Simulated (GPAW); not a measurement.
**Energy-loss spectra of ZnO (zincite) at finite momentum**

What would EELS show for ZnO (zincite) at finite q?

Main program and level: GPAW 26.7.0; DFT, PBE, plane-wave PAW (GPAW data sets), scalar-relativistic, RPA, finite momentum transfer.

**1. Starting point**

It takes space group P6_3mc (No. 186, hexagonal). Conventional cell: a = 3.249 Å, b = 3.249 Å, c = 5.206 Å, α = 90.00°, β = 90.00°, γ = 120.00°. Nearest to Zn lie 4 O at 1.97 to 1.98 Å. Nearest to O lie 4 Zn at 1.97 to 1.98 Å. Farther neighbours and most contacts between anions are not listed.

**2. Ground state**

The self-consistent density comes first; it also tells whether there is a gap, which decides the occupations and the need for a Drude term.

This step: DFT, PBE, plane-wave PAW (GPAW data sets), scalar-relativistic, ground state (GPAW 26.7.0).

gs.py reads:

```python
from ase import Atoms
from ase.dft.bandgap import bandgap
from gpaw import GPAW, PW, FermiDirac

atoms = Atoms(['Zn', 'Zn', 'O', 'O'],
              cell=[[3.24930800, 0.00000000, 0.00000000],
                    [-1.62465400, 2.81398327, 0.00000000],
                    [0.00000000, 0.00000000, 5.20570900]],
              scaled_positions=[[0.66666667, 0.33333333, 0.00000000],
                                [0.33333333, 0.66666667, 0.50000000],
                                [0.33333333, 0.66666667, 0.87901000],
                                [0.66666667, 0.33333333, 0.37901000]],
              pbc=[True, True, True])
atoms.calc = GPAW(mode=PW(400), xc='PBE', kpts={'size': (8, 8, 5), 'gamma': True},
                  occupations=FermiDirac(0.05), maxiter=150, txt='gs.txt')
print('energy (eV)', atoms.get_potential_energy())
print('Fermi level (eV)', atoms.calc.get_fermi_level())
print('valence electrons', atoms.calc.get_number_of_electrons())
print('gap (eV)', bandgap(atoms.calc, output=None)[0])
print('direct gap (eV)', bandgap(atoms.calc, direct=True, output=None)[0])
atoms.calc.write('gs.gpw')
```

The run is started by

```sh
> OMP_NUM_THREADS=1 python gs.py
```

Numbers of over 12 decimals in the logs are rounded to 6 here.

The log of the run:

```text
__  _  _
 | _ |_)|_||  |
 |__||  | ||/\| - 26.7.0

Versions:
  Python: 3.12.14
  ASE:    3.29.0
  Numpy:  2.5.5
  Scipy:  1.18.1
  Libxc:  7.0.0

Input parameters:
  mode=PW(ecut=400.0),
  kpts=MonkhorstPack(size=(8, 8, 5), gamma=True),
  maxiter=150,
  occupations=Occupations(name='fermi-dirac', width=0.05, fixmagmom=False),
  xc=XC(name='PBE')

Diagonalizing LCAO Hamiltonian
Converting LCAO to pw mode

        O

[...]
|         10 |        -0.333 |     2.000 |
|         11 |        -0.333 |     2.000 |
[...]
|         24 |        18.073 |     0.000 |
|         25 |        18.077 |     0.000 |

Gap: 0.638 eV
Transition (v -> c):
  (s=0, k=0, n=17, [0.00, 0.00, 0.00]) -> (s=0, k=0, n=18, [0.00, 0.00, 0.00])
No difference between direct/indirect transitions

--- standard output ---
energy (eV) -14.724783
Fermi level (eV) 4.338999
valence electrons 36.0
gap (eV) 0.637992
direct gap (eV) 0.637992
[key lines of the parts left out:]
Converged in 10 steps
Free energy:     -14.724792
dipole moment: (-0.000222, 0.000128, -8.203549)  # |e|*Ang
```

Wall time 30 s (1 thread of Arm Neoverse V2, shared host); peak memory 0.18 GiB.

Read-outs, printed or worked out from the files:

| Property | Result |
| --- | --- |
| energy | -14.72 eV |
| Fermi energy | 4.339 eV |
| gap on the k-mesh | 0.6380 eV |
| direct gap on the mesh | 0.6380 eV |
| electrons | 36 |

There is a gap, 0.64 eV on this mesh (points off the mesh can give less).

**3. Bands for the response**

The response needs many more empty bands than the density does.

This step: DFT, PBE, plane-wave PAW (GPAW data sets), scalar-relativistic, bands at fixed density (GPAW 26.7.0).

nscf.py reads:

```python
from ase.dft.bandgap import bandgap
from gpaw import GPAW, FermiDirac

calc = GPAW('gs.gpw').fixed_density(kpts={'size': (12, 12, 6), 'gamma': True}, nbands=44, convergence={'bands': 38},
                                    occupations=FermiDirac(0.001), txt='nscf.txt')
print('gap (eV)', bandgap(calc, output=None)[0])
print('direct gap (eV)', bandgap(calc, direct=True, output=None)[0])
calc.write('full.gpw', mode='all')
```

The run is started by

```sh
> OMP_NUM_THREADS=1 python nscf.py
```

The log of the run:

```text
Diagonalizing LCAO Hamiltonian
Converting LCAO to pw mode
convergence criteria:
- Maximum integral of absolute [eigenst]ate change: 4e-08 eV^2 / valence electron
maximum number of iterations: 150

SCF iterations
|iter     |      energy | eigst |  dens |
|iter:   1||             | +3.23 |       |
|iter:   2||             | +2.35 |       |
|iter:   3||             | +1.89 |       |
[...]
|iter:  18||             | -6.50 |       |
|iter:  19||             | -7.06 |       |
|iter:  20||             | -7.56c|       |
SCF steps: 20
  __  _  _
 | _ |_)|_||  |
 |__||  | ||/\| - 26.7.0

Versions:
  Python: 3.12.14
  ASE:    3.29.0
  Numpy:  2.5.5
  Scipy:  1.18.1
  Libxc:  7.0.0

Input parameters:
  mode=PW(ecut=400.0),
  convergence={'bands': 38},
  gpts=array([15, 15, 25]),
  kpts=MonkhorstPack(size=(12, 12, 6), gamma=True),
  maxiter=150,
  nbands=44,
  occupations=Occupations(name='fermi-dirac', width=0.001, fixmagmom=False),
  parallel={},
  xc=XC(name='PBE')

--- standard output ---
gap (eV) 0.637992
direct gap (eV) 0.637992
```

The job ended after 4 min (1 thread; peak memory 0.35 GiB).

**4. Loss at finite momentum**

At finite momentum transfer the loss function −Im 1/ε shows plasmons and single-particle transitions.

This step: DFT, PBE, plane-wave PAW (GPAW data sets), scalar-relativistic, RPA, finite momentum transfer (GPAW 26.7.0).

eels.py reads:

```python
import numpy as np
from gpaw.response.df import DielectricFunction

df = DielectricFunction('full.gpw', frequencies={'type': 'nonlinear', 'domega0': 0.03, 'omega2': 8},
                        ecut=30,
                        eta=0.15,
                        nbands=38,
                        txt='df.txt')
for i, q_c in enumerate([[0.0000000000, 0.0000000000, 0.1666666667], [0.0000000000, 0.0000000000, 0.3333333333], [0.0000000000, 0.0000000000, 0.5000000000]]):
    df.get_eels_spectrum(xc='RPA', q_c=np.array(q_c), filename=f'eels_{i}.csv')
```

The run is started by

```sh
> OMP_NUM_THREADS=1 python eels.py
```

The log of the run:

```text
Using integrator: PointIntegrator
NonLinearFrequencyDescriptor(from 0.000 to 49.845 eV, 465 points)
Nonperiodic BCs:  [False False False]
Using integrator: PointIntegrator
NonLinearFrequencyDescriptor(from 0.000 to 49.845 eV, 465 points)
Nonperiodic BCs:  [False False False]

Calculating chi0 body with:
    Ground state adapter containing:
    Number of spins: 1
    Number of kpoints: 864
    Number of irreducible kpoints: 242
    Number of completely occupied states: 18
    Number of partially occupied states: 18

    Linear response parametrization:
    q_c: [0.0, 0.0, 0.1666666667]
    Number of frequency points: 465
    Planewave cutoff: 30.0
    Number of bands: 38
    Number of planewaves: 23
    Broadening (eta): 0.15

Integrating chi0 body.

Symmetries of q_c:
    Direct symmetries (Uq -> q): 2
    Indirect symmetries (TUq -> q): 0
In total 2 allowed symmetries.

468 groups of equivalent kpoints. 45.833333% reduction.

Integral kind: spectral function
```

Run time: 32 s. Hardware: 1 thread; peak memory 0.25 GiB.

Numbers from this step:

| Quantity | Value |
| --- | --- |
| centre of weight of the strongest loss peak in the window | 20.58 eV |

The loss function −Im 1/ε(q,E) has structure finer than the step of the table below, so its rows give means over 1 eV, whole bins alone (the curve runs from 0 to 25.4 eV). Peaks (eV: height): q = 0.20 Å⁻¹ 20.4: 1.77; q = 0.40 Å⁻¹ 20.2: 1.67; q = 0.60 Å⁻¹ 20.4: 1.47.

The momentum lies along (0.00, 0.00, 1.00); shown as far as the bands summed reach, 25 eV; sum at mesh points, not converged in k. Table of loss function −Im 1/ε(q,E) by energy loss; means over each step:

| energy loss (eV) | q = 0.20 Å⁻¹ | q = 0.40 Å⁻¹ | q = 0.60 Å⁻¹ |
| --- | --- | --- | --- |
| 1 | 0.0229 | 0.00560 | 0.00229 |
| 2 | 0.0748 | 0.0380 | 0.0135 |
| 3 | 0.0939 | 0.0859 | 0.0499 |
| 4 | 0.0999 | 0.0965 | 0.0855 |
| 5 | 0.107 | 0.0997 | 0.0922 |
| 6 | 0.118 | 0.106 | 0.0945 |
| 7 | 0.175 | 0.144 | 0.118 |
| 8 | 0.193 | 0.163 | 0.140 |
| 9 | 0.191 | 0.164 | 0.144 |
| 10 | 0.198 | 0.228 | 0.253 |
| 11 | 0.222 | 0.228 | 0.229 |
| 12 | 0.232 | 0.252 | 0.268 |
| 13 | 0.270 | 0.295 | 0.321 |
| 14 | 0.287 | 0.274 | 0.288 |
| 15 | 0.493 | 0.479 | 0.442 |
| 16 | 0.718 | 0.681 | 0.639 |
| 17 | 0.796 | 0.716 | 0.692 |
| 18 | 0.963 | 0.926 | 0.851 |
| 19 | 1.31 | 1.26 | 1.13 |
| 20 | 1.73 | 1.59 | 1.37 |
| 21 | 1.51 | 1.40 | 1.21 |
| 22 | 1.34 | 1.23 | 1.04 |
| 23 | 1.07 | 1.08 | 1.01 |
| 24 | 0.842 | 0.898 | 0.930 |

**5. Summary of results**

| Property | Result |
| --- | --- |
| centre of weight of the strongest loss peak in the window (loss at finite momentum, q = 0.20 per Å) | 20.6 eV |

In words: At q = 0.20 Å⁻¹ the loss function has distinct maxima near 15.6 eV, 18.0 eV, 20.4 eV and 22.2 eV. Heights and fine structure depend on the k-mesh and the broadening typed. The window ends at 25 eV, and stronger loss can lie above it. Excitons are missing, and the PBE gap sets the onset of loss too low as a rule. Besides steps told in other documents, this task had 1 run with a known fault of program or setting; those not told in a step above aren't shown.

[Machine, clock and banner lines and Python warnings are left out of the logs.]

[Logs are printed without paths, hosts, clocks, repeated set-up lines and the standing remarks that a program may print on its own settings, such as how far it seeks lower states.]

[Hosts, paths, dates, database ids (printed as entryN), source tags and the programs' standing remarks are cut or masked in the printed files.]
